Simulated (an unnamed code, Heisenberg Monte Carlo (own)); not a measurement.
## CoTe2 (Mattagamite): the spin model worked by hand

The couplings of CoTe2 (Mattagamite) come from one DFT run. What ordering temperature do they give in mean field, and can the program's values be reproduced by hand?

Main program and level: unnamed code; PBEsol with U = 3.5 eV on Co d; plane-wave spin-polarised DFT, collinear, default PAW files, exchange couplings from one run's states.

The database entry behind the starting cell is an old determination (1938), so it need not match the best structure at ambient conditions.

In doubt: couplings from runs with rigid moments are approximate, which bears on exchange couplings and what follows from them.

## (1) Set-up

Symmetry: Pnnm, No. 58, orthorhombic system. Conventional cell: a = 5.301 Å, b = 6.298 Å, c = 3.882 Å, α = 90.00°, β = 90.00°, γ = 90.00°. Nearest to Co lie 6 Te at 2.55 to 2.60 Å. Te has 3 Co at 2.55 to 2.60 Å and 1 Te at 2.92 Å nearest. Farther neighbours and most contacts between anions are not listed.

## (2) The couplings

Contents of input.yaml:

```yaml
crystal:
  lattice:
    - [5.301, 0.0, 0.0]
    - [0.0, 6.298, 0.0]
    - [0.0, 0.0, 3.882]
  atoms:
    - { symbol: Co, position: [0.0, 0.0, 0.0], spin: 1.2 }
    - { symbol: Co, position: [0.5, 0.5, 0.5], spin: 1.2 }
    - { symbol: Te, position: [0.22, 0.36, 0.0] }
    - { symbol: Te, position: [0.28, 0.86, 0.5] }
    - { symbol: Te, position: [0.78, 0.64, 0.0] }
    - { symbol: Te, position: [0.72, 0.14, 0.5] }
magnetization:
  spin_polarized: true
kpoints:
  mp_grid: { grid: [4, 4, 6] }
  band_path:
    path:
      - [0.0, 0.0, 0.0]
      - [0.5, 0.0, 0.0]
      - [0.5, 0.5, 0.0]
      - [0.0, 0.5, 0.0]
      - [0.0, 0.0, 0.0]
      - [0.0, 0.0, 0.5]
      - [0.5, 0.0, 0.5]
    npoints: 11
hamiltonian:
  xc: pbesol
  hubbard:
    sites: [{ species: Co, l: d, u_eff: 3.5, starting_ns: occupation_matrices }]
scf:
  occupations: { method: fermi_dirac, width: 0.1 }
  lower_state_search: "off"
output:
  write_bands: true
  eigenstates:
    nscf_kmesh: { grid: [6, 6, 8] }
    top_band: c73
    exchange_couplings: { magnetic: [{ species: Co }] }
checkpoint:
  read: ground.run
```

On the command line:

```bash
> dft run input.yaml --threads 8 --pin off --max-ram 15360MiB --backend cpu --events-out ev --progress --plain --runs-dir out
```

Numbers of over 12 decimals in the logs are rounded to 6 here.

Output:

```text
[...]
k-point 1 ↑: bands = [... 45 lower, 10.2642, 10.8347, 11.9825, 12.1171, 13.1152, 13.5508, 14.5788, 14.9176, ... 8 higher]
  k-point 2 ↑: bands = [... 45 lower, 10.7654, 10.9265, 11.0088, 11.9348, 12.3414, 12.7273, 13.6122, 14.0224, ... 8 higher]
  k-point 35 ↓: bands = [... 45 lower, 11.3412, 11.6333, 11.6333, 13.8408, 13.8408, 15.2123, 15.2123, 15.6655, ... 8 higher]
Occupation matrices written to <dir>
[key lines of the parts left out:]
SCF converged after 13 iterations
Magnetization: 2.0138 μB (50.0069 up, 47.9931 down)
Free energy (F): -37789.238012 eV
Fermi energy:    13.197033 eV
```

The job ended after 9.7 min (8 threads of Intel Xeon at 2.70GHz, shared host; peak memory 2.8 GiB; 75 min of CPU time).

This run about the ferromagnetic state, at constrained moments, gave the couplings below. The convention is E = −Σ J_ij e_i·e_j over ordered pairs of unit vectors, so every pair counts twice and J > 0 favours parallel moments. The Co atoms that carry the moments see the same couplings, so one of them stands for all; s is +1 for neighbours whose moment is parallel in this state and −1 for opposed ones.

| distance (Å) | neighbours z | s | J (meV) |
| --- | --- | --- | --- |
| 3.88 | 2 | +1 | 6.6 |
| 4.55 | 8 | +1 | 5.95 |
| 5.30 | 2 | +1 | 0.462 |
| 6.30 | 2 | +1 | 0.66 |
| 6.57 | 4 | +1 | 2 |
| 7.13 | 8 | +1 | 0.304 |
| 7.40 | 4 | +1 | 1.42 |
| 7.76 | 2 | +1 | 2.73 |
| 8.23 | 2 | +1 | 2.02 |
| 8.23 | 2 | +1 | 0.0526 |
| 8.77 | 8 | +1 | 0.0218 |
| 9.10 | 4 | +1 | 0.0526 |
| 9.10 | 4 | +1 | 0.242 |

Shells beyond 9.10 Å are left out: from this cut on the running sum stays, over the next shells, within 2.5 % of the sum out to 11.4 Å, so closeness to the program's value is partly built in; the exercise shows the formula.

## (3) Mean-field temperature

In mean field each spin sees h = 2 J₀ m along its own direction, with J₀ = Σ z s J (the 2 comes from counting each pair twice). For classical unit spins m = coth x − 1/x with x = h/k_BT, which is x/3 for small x, so order sets in at k_BT = 2 J₀/3.

| distance (Å) | z × s × J | term (meV) | running J₀ (meV) | 2 J₀/3k_B (K) |
| --- | --- | --- | --- | --- |
| 3.88 | 2 × (+1) × (6.6) | 13.2 | 13.2 | 102 |
| 4.55 | 8 × (+1) × (5.95) | 47.6 | 60.8 | 470 |
| 5.30 | 2 × (+1) × (0.462) | 0.924 | 61.7 | 478 |
| 6.30 | 2 × (+1) × (0.66) | 1.32 | 63.0 | 488 |
| 6.57 | 4 × (+1) × (2) | 8 | 71.0 | 550 |
| 7.13 | 8 × (+1) × (0.304) | 2.43 | 73.5 | 568 |
| 7.40 | 4 × (+1) × (1.42) | 5.68 | 79.2 | 612 |
| 7.76 | 2 × (+1) × (2.73) | 5.46 | 84.6 | 655 |
| 8.23 | 2 × (+1) × (2.02) | 4.04 | 88.7 | 686 |
| 8.23 | 2 × (+1) × (0.0526) | 0.105 | 88.8 | 687 |
| 8.77 | 8 × (+1) × (0.0218) | 0.174 | 88.9 | 688 |
| 9.10 | 4 × (+1) × (0.0526) | 0.210 | 89.1 | 690 |
| 9.10 | 4 × (+1) × (0.242) | 0.968 | 90.1 | 697 |

With k_B = 0.08617 meV/K: T = 2 × 90.11 / (3 × 0.08617) = 697 K. The program, summing all shells, gives 726 K.

## (4) Energies of other orders

The energy of a collinear order is −Σ z s J a spin, with the signs s of that order. Summed by program over every pair out to 11.4 Å, against the free energies of self-consistent runs at a smearing of 0.1 eV (meV a magnetic atom, above «ferro ++»; q in fractions of the reciprocal vectors of the smallest cell):

| typed order | from the couplings | self-consistent | largest moment (μB) |
| --- | --- | --- | --- |
| antiferro q=(0,1/2,0) +−+− | 77.0 | 90.7 | 1.19 |
| antiferro q=(1/2,1/2,0) +−+− | 84.0 | 106 | 1.25 |
| antiferro q=(1/2,0,1/2) +−+− | 99.5 | 115 | 1.21 |
| antiferro q=(0,1/2,1/2) +−+− | 106 | 121 | 1.19 |
| antiferro +− | 104 | 127 | 1.17 |

## (5) What came out

| Property | Result |
| --- | --- |
| J₀ from the table | 90.1 meV |
| mean-field temperature by hand | 697 K |
| mean-field temperature of the program | 726 K |

In words: The table gives J₀ = 90.1 meV and a mean-field temperature of 697 K, 3.9 % from the program's value. Summed by distance, the neighbours at 4.55 Å support the order most, with 47.6 meV. The couplings miss the energies of the other orders by up to 21 %; leaving out the last 1 Å of pairs moves the sums by up to 1.16 meV. Fluctuations lower the estimate: 619 K by Tyablikov, 565 K by Monte Carlo (own code), smoothed heat-capacity peak and 627 K by its susceptibility peak, against 726 K in mean field.

What this leaves open: Couplings at another state differ pair by pair by 38 % of their summed size (both at rigid moments); this tests the other formula, not the couplings tabled. In sibling runs with other settings (the kind of rotation, the functional, the Hubbard U and Hund's J; 1 of 5 at rigid moments) the mean-field temperature, where this order stays the lowest by its couplings, runs from 592 to 763 K. This exercise is set only for crystals whose listed pairs give the program's mean-field value within 4 %, so that agreement is no test of the method. Temperatures are for classical spins of fixed length. The cell is a database entry; whether it is the phase that this substance takes at low temperature was not checked, so the results belong to this structure alone. Left out of this account: 1 Monte Carlo run that failed a check (kept pairs that miss the full mean field or do not join the spins in all directions, a cold end out of equilibrium, or a doubtful anisotropy). The program's own search for lower states was off in the run that this rests on. This state has no gap, for one spin at least. Whether the real crystal is a metal was not checked: correlation or a distortion that this level or cell lacks can open a gap in such compounds, and a U can create order in a metal.

[Logs and program files are shortened in this print: banners, set-up blocks, solver, clock and traceback lines can be left out without a mark of their own.]

[Logs are printed without paths, hosts, clocks, repeated set-up lines and the standing remarks that a program may print on its own settings, such as how far it seeks lower states.]

[Hosts, paths, dates, database ids (printed as entryN), source tags and the programs' standing remarks are cut or masked in the printed files.]

[Where a cell is said to come from a database of computed structures, the database is the Materials Project.]
